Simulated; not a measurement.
# CeAlGe: which magnetic order is lowest, part 2 of 2

Does CeAlGe prefer parallel or opposed moments?

Plane-wave spin-polarised DFT; first run at PBE with U = 6 eV on Ce f; each input names its own settings.

So far. Step 2 (Run 1 (ferro ++)): The run ends ferromagnetic, with moments up to 0.990 μB. Step 3 (Run 2 (antiferro +−)): The run ends antiferromagnetic, with moments up to 0.999 μB, 0.149 meV an atom above the first run in free energy.

In doubt: couplings from runs with rigid moments are approximate, which bears on exchange couplings and what follows from them; a part-filled 4f shell, where there is one, can sit in one of many states (in some of the runs), so energies may not be the lowest and differences between runs may mislead; derivatives with an open 4f shell can jump between states (in some of the runs), which bears on exchange couplings and what follows from them.

## Step 4: Run 3 (antiferro q=(0,0,1/2) +−+−)

Level of this step: PBE with U = 6 eV on Ce f; plane-wave spin-polarised DFT, collinear, default PAW files, self-consistent single point.

Wavevectors q are in fractions of the reciprocal vectors of the first cell as typed.

To compare like with like, the orbital state of the lowest run so far is carried over.

The cell is doubled to 12 atoms to hold this order.

The input, input.yaml:

```yaml
crystal:
  lattice:
    - [-2.135036255, 2.135036255, 7.43306395]
    - [2.135036255, -2.135036255, 7.43306395]
    - [4.27007251, 4.27007251, -14.8661279]
  atoms:
    - { symbol: Ce, position: [0.58183096, 0.58183096, 0.0], spin: 1.0 }
    - { symbol: Ce, position: [0.58183096, 0.58183096, 0.5], spin: -1.0 }
    - { symbol: Ce, position: [0.33183096, 0.83183096, 0.25], spin: 1.0 }
    - { symbol: Ce, position: [0.33183096, 0.83183096, 0.75], spin: -1.0 }
    - { symbol: Al, position: [0.16543332, 0.16543332, 0.0] }
    - { symbol: Al, position: [0.16543332, 0.16543332, 0.5] }
    - { symbol: Al, position: [0.91543332, 0.41543332, 0.25] }
    - { symbol: Al, position: [0.91543332, 0.41543332, 0.75] }
    - { symbol: Ge, position: [0.99973572, 0.99973572, 0.0] }
    - { symbol: Ge, position: [0.99973572, 0.99973572, 0.5] }
    - { symbol: Ge, position: [0.74973572, 0.24973572, 0.25] }
    - { symbol: Ge, position: [0.74973572, 0.24973572, 0.75] }
magnetization:
  spin_polarized: true
kpoints:
  mp_grid: { grid: [12, 12, 6] }
hamiltonian:
  xc: pbe
  hubbard:
    occupation_matrices:
      a0_more:
        matrix:
          - [0.004, 0.0, 0.0, 0.0002, 0.0, 0.0, 0.0]
          - [0.0, 0.0035, 0.0, 0.0, 0.0, 0.0005, 0.0]
          - [0.0, 0.0, 0.0025, 0.0, 0.0, 0.0, -0.0001]
          - [0.0002, 0.0, 0.0, 0.0036, 0.0, 0.0, 0.0]
          - [0.0, 0.0, 0.0, 0.0, 0.9878, 0.0, 0.0]
          - [0.0, 0.0005, 0.0, 0.0, 0.0, 0.0041, 0.0]
          - [0.0, 0.0, -0.0001, 0.0, 0.0, 0.0, 0.0037]
      a0_less:
        matrix:
          - [0.0035, 0.0, 0.0, 0.0002, 0.0, 0.0, 0.0]
          - [0.0, 0.0034, 0.0, 0.0, 0.0, 0.0005, 0.0]
          - [0.0, 0.0, 0.0024, 0.0, 0.0, 0.0, -0.0001]
          - [0.0002, 0.0, 0.0, 0.0033, 0.0, 0.0, 0.0]
          - [0.0, 0.0, 0.0, 0.0, 0.0038, 0.0, 0.0]
          - [0.0, 0.0005, 0.0, 0.0, 0.0, 0.0038, 0.0]
          - [0.0, 0.0, -0.0001, 0.0, 0.0, 0.0, 0.0036]
      a1_more:
        matrix:
          - [0.004, 0.0, 0.0, -0.0002, 0.0, 0.0, 0.0]
          - [0.0, 0.0025, 0.0, 0.0, 0.0, 0.0001, 0.0]
          - [0.0, 0.0, 0.0035, 0.0, 0.0, 0.0, -0.0005]
          - [-0.0002, 0.0, 0.0, 0.0036, 0.0, 0.0, 0.0]
          - [0.0, 0.0, 0.0, 0.0, 0.9878, 0.0, 0.0]
          - [0.0, 0.0001, 0.0, 0.0, 0.0, 0.0037, 0.0]
          - [0.0, 0.0, -0.0005, 0.0, 0.0, 0.0, 0.0041]
      a1_less:
        matrix:
          - [0.0035, 0.0, 0.0, -0.0002, 0.0, 0.0, 0.0]
          - [0.0, 0.0024, 0.0, 0.0, 0.0, 0.0001, 0.0]
          - [0.0, 0.0, 0.0034, 0.0, 0.0, 0.0, -0.0005]
          - [-0.0002, 0.0, 0.0, 0.0033, 0.0, 0.0, 0.0]
          - [0.0, 0.0, 0.0, 0.0, 0.0038, 0.0, 0.0]
          - [0.0, 0.0001, 0.0, 0.0, 0.0, 0.0036, 0.0]
          - [0.0, 0.0, -0.0005, 0.0, 0.0, 0.0, 0.0038]
    sites:
      - { site: 0, l: f, u_eff: 6.0, starting_ns: [{ spin: up, occupation_matrix: a0_more }, { spin: down, occupation_matrix: a0_less }] }
      - { site: 1, l: f, u_eff: 6.0, starting_ns: [{ spin: up, occupation_matrix: a0_less }, { spin: down, occupation_matrix: a0_more }] }
      - { site: 2, l: f, u_eff: 6.0, starting_ns: [{ spin: up, occupation_matrix: a1_more }, { spin: down, occupation_matrix: a1_less }] }
      - { site: 3, l: f, u_eff: 6.0, starting_ns: [{ spin: up, occupation_matrix: a1_less }, { spin: down, occupation_matrix: a1_more }] }
scf:
  occupations: { method: fermi_dirac, width: 0.05 }
  lower_state_search: "off"
checkpoint:
  write: ground.run
  compress: false
  write_wavefunctions: false
  write_every: 100000
```

Command:

```sh
dft run input.yaml --threads 4 --pin off --max-ram 8192MiB --backend cpu --events-out ev --progress --plain --runs-dir out
```

Numbers of over 12 decimals in the logs are rounded to 6 here.

The program printed:

```text
Ce: projections on atomic orbitals take those of the free atom [Kr 4d10] 4f1 5s2 5p6 5d1 6s2, of charge +0.00 (hamiltonian.pseudopotentials.projection_atoms); the dataset's partial waves leave at most 1.4e-5 of an orbital's norm unspanned inside its sphere
Al: projections on atomic orbitals take those of the free atom [Ne] 3s2 3p1, of charge +0.00 (hamiltonian.pseudopotentials.projection_atoms); the dataset's partial waves leave at most 3.3e-8 of an orbital's norm unspanned inside its sphere
[...]
SCF iter  12: F=—  HF=-45637.561071 eV  |F-HF|=—  |Δ(HF+E_count)|=   2.43e-7  Δρ=1.41e-6 (↑1.41e-6 ↓1.41e-6)  dr2=6.63e-9  dr2_m=2.02e-9  M=0.000 μB ∫|m|=4.384 μB  β_m=0.99  ethr=8.62e-11  ⟨swp⟩=24.6  Hψ=135892  notcnv=0
SCF iter  13: F=—  HF=-45637.561071 eV  |F-HF|=—  |Δ(HF+E_count)|=   3.17e-7  Δρ=1.15e-6 (↑1.15e-6 ↓1.15e-6)  dr2=1.84e-9  dr2_m=1.73e-9  M=0.000 μB ∫|m|=4.384 μB  β_m=0.99  ethr=5.72e-12  ⟨swp⟩=6.6  Hψ=59913  notcnv=0
Error: SIGTERM received: cancelled by the caller after 13 completed SCF iterations
```

Elapsed: 4.3 min, on 4 threads of Arm Neoverse V2, shared host; peak memory 6.8 GiB.

Residual by cycle:

cycle, log10 residual and a bar from the least value:
```
        1        1.2 ##############################
        2        0.6 ############################
        3       -0.2 ##########################
        4       -1.1 #######################
        5       -1.9 #####################
        6       -2.1 ####################
        8       -3.7 ###############
        9       -4.5 #############
       10       -5.9 #########
       11       -7.0 #####
       12       -8.2 ##
       13       -8.7
```

The run was cut off at its time limit.

After 13 cycles the residual stands at 1.8e-9.

The program's message: “Error: SIGTERM received: cancelled by the caller after 13 completed SCF iterations”

## Step 5: Order 4, typed as antiferro q=(0,1/2,0) +−−+

The shells start from the occupation matrices of the lowest run so far, in the hope that the orders share one orbital state.

This order needs a doubled cell of 12 atoms.

input.yaml: that of step 4 with these lines changed.

```diff
@@ -3,17 +3,17 @@
     - [-2.135036255, 2.135036255, 7.43306395]
-    - [2.135036255, -2.135036255, 7.43306395]
-    - [4.27007251, 4.27007251, -14.8661279]
+    - [4.27007251, -4.27007251, 14.8661279]
+    - [2.135036255, 2.135036255, -7.43306395]
   atoms:
-    - { symbol: Ce, position: [0.58183096, 0.58183096, 0.0], spin: 1.0 }
-    - { symbol: Ce, position: [0.58183096, 0.58183096, 0.5], spin: -1.0 }
-    - { symbol: Ce, position: [0.33183096, 0.83183096, 0.25], spin: 1.0 }
-    - { symbol: Ce, position: [0.33183096, 0.83183096, 0.75], spin: -1.0 }
-    - { symbol: Al, position: [0.16543332, 0.16543332, 0.0] }
-    - { symbol: Al, position: [0.16543332, 0.16543332, 0.5] }
-    - { symbol: Al, position: [0.91543332, 0.41543332, 0.25] }
-    - { symbol: Al, position: [0.91543332, 0.41543332, 0.75] }
-    - { symbol: Ge, position: [0.99973572, 0.99973572, 0.0] }
-    - { symbol: Ge, position: [0.99973572, 0.99973572, 0.5] }
-    - { symbol: Ge, position: [0.74973572, 0.24973572, 0.25] }
-    - { symbol: Ge, position: [0.74973572, 0.24973572, 0.75] }
+    - { symbol: Ce, position: [0.58183096, 0.29091548, 0.0], spin: 1.0 }
+    - { symbol: Ce, position: [0.58183096, 0.79091548, 0.0], spin: -1.0 }
+    - { symbol: Ce, position: [0.33183096, 0.41591548, 0.5], spin: -1.0 }
+    - { symbol: Ce, position: [0.33183096, 0.91591548, 0.5], spin: 1.0 }
+    - { symbol: Al, position: [0.16543332, 0.08271666, 0.0] }
+    - { symbol: Al, position: [0.16543332, 0.58271666, 0.0] }
+    - { symbol: Al, position: [0.91543332, 0.20771666, 0.5] }
+    - { symbol: Al, position: [0.91543332, 0.70771666, 0.5] }
+    - { symbol: Ge, position: [0.99973572, 0.49986786, 0.0] }
+    - { symbol: Ge, position: [0.99973572, 0.99986786, 0.0] }
+    - { symbol: Ge, position: [0.74973572, 0.12486786, 0.5] }
+    - { symbol: Ge, position: [0.74973572, 0.62486786, 0.5] }
 magnetization:
@@ -21,3 +21,3 @@
 kpoints:
-  mp_grid: { grid: [12, 12, 6] }
+  mp_grid: { grid: [12, 6, 12] }
 hamiltonian:
@@ -65,4 +65,4 @@
       - { site: 1, l: f, u_eff: 6.0, starting_ns: [{ spin: up, occupation_matrix: a0_less }, { spin: down, occupation_matrix: a0_more }] }
-      - { site: 2, l: f, u_eff: 6.0, starting_ns: [{ spin: up, occupation_matrix: a1_more }, { spin: down, occupation_matrix: a1_less }] }
-      - { site: 3, l: f, u_eff: 6.0, starting_ns: [{ spin: up, occupation_matrix: a1_less }, { spin: down, occupation_matrix: a1_more }] }
+      - { site: 2, l: f, u_eff: 6.0, starting_ns: [{ spin: up, occupation_matrix: a1_less }, { spin: down, occupation_matrix: a1_more }] }
+      - { site: 3, l: f, u_eff: 6.0, starting_ns: [{ spin: up, occupation_matrix: a1_more }, { spin: down, occupation_matrix: a1_less }] }
 scf:
```

The program printed:

```text
[...]
k-point 2 ↑: bands = [... 54 lower, 10.2156, 10.5962, 11.0191, 11.1303, 11.5592, 11.6396, 12.0187, 12.0882, ... 10 higher]
  k-point 241 ↓: bands = [... 54 lower, 10.0007, 10.0058, 11.3743, 11.3822, 11.4123, 11.4208, 11.9929, 12.0004, ... 10 higher]
Bands: 94, of which v1, the nominal top of the filled ones, is band 58 counted from 1 (57 counted from 0)
Initial density: handed on by an earlier stage of this run
Starting moments: Σ|m| = 4 μB on 4 of 12 sites; this step starts from the density that it was given
[key lines of the parts left out:]
SCF converged after 12 iterations
Magnetization: 0.0000 μB (58.0000 up, 58.0000 down)
Free energy (F): -45637.558724 eV
Fermi energy:    11.344442 eV
```

The job ended after 4.3 min (4 threads; peak memory 6.9 GiB).

The run was cut off at the time limit after its SCF loop had closed; no result of it is taken.

## Step 6: Energies of the orders

Lowest of the starts tried; no proof of the ground state. Ranking, by row:

| typed order | final state | order kept | energy over the lowest (meV an atom) | energy (meV a magnetic atom) | largest moment (μB) | net moment (μB a cell) | atoms |
| --- | --- | --- | --- | --- | --- | --- | --- |
| ferro ++ | ferromagnetic | yes | 0 | 0 | 0.99 | 2.017 | 6 |
| antiferro +- | antiferromagnetic | yes | 0.149 | 0.448 | 0.999 | 0 | 6 |

## Step 7: Outcome

| Item | Value |
| --- | --- |
| lowest state found | ferromagnetic (typed ferro ++) |
| largest site moment in that state | 0.990 μB |
| net moment a cell in that state | 2.02 μB |
| next state | antiferromagnetic, 0.448 meV a magnetic atom higher |

In words: Of the runs that finished, the ferromagnetic state from the start «ferro ++» lies lowest, with moments up to 0.990 μB, 0.45 meV a magnetic atom below the next, an antiferromagnetic state. The two lowest states lie so close that the mesh, the functional or spin–orbit coupling could swap them. The moments on Ce change by no more than 1 % between the orders, so they keep their size. A coupling run on the lowest state with moments reads a negative rotation (-0.13 meV a cell at q = (0.06, -0.12, 0.12) of its cell, a point of a coarse mesh), so another order, collinear or not, may lie lower; for orders in the ranking the self-consistent energies outweigh this reading. Not in the ranking, since the run did not finish: «antiferro q=(0,0,1/2) +−+−» and «antiferro q=(0,1/2,0) +−−+».

Caveats: Only free energies at a smearing of 0.05 eV are compared; with states at the Fermi level the differences shift at zero width. Only 2 distinct end states were reached, which is no proof of the ground state: further patterns and wavevectors are not in the ranking. The cell is a computed entry of a database, at its computed volume; whether it is the phase that this substance takes at low temperature was not checked, so the results belong to this structure alone. Compounds of Ce, Sm and Yb can be of mixed valence; a U then imposes a local moment that the real crystal need not have. Open f shells have many stationary orbital fillings and no spin–orbit coupling acts here, so the state need not be the lowest and spin-only moments miss the orbital part.

[Logs and program files are shortened in this print: banners, set-up blocks, solver, clock and traceback lines can be left out without a mark of their own.]

[Logs are printed without paths, hosts, clocks, repeated set-up lines and the standing remarks that a program may print on its own settings, such as how far it seeks lower states.]

[Hosts, paths, dates, database ids (printed as entryN), source tags and the programs' standing remarks are cut or masked in the printed files.]

[Where a cell is said to come from a database of computed structures, the database is the Materials Project.]
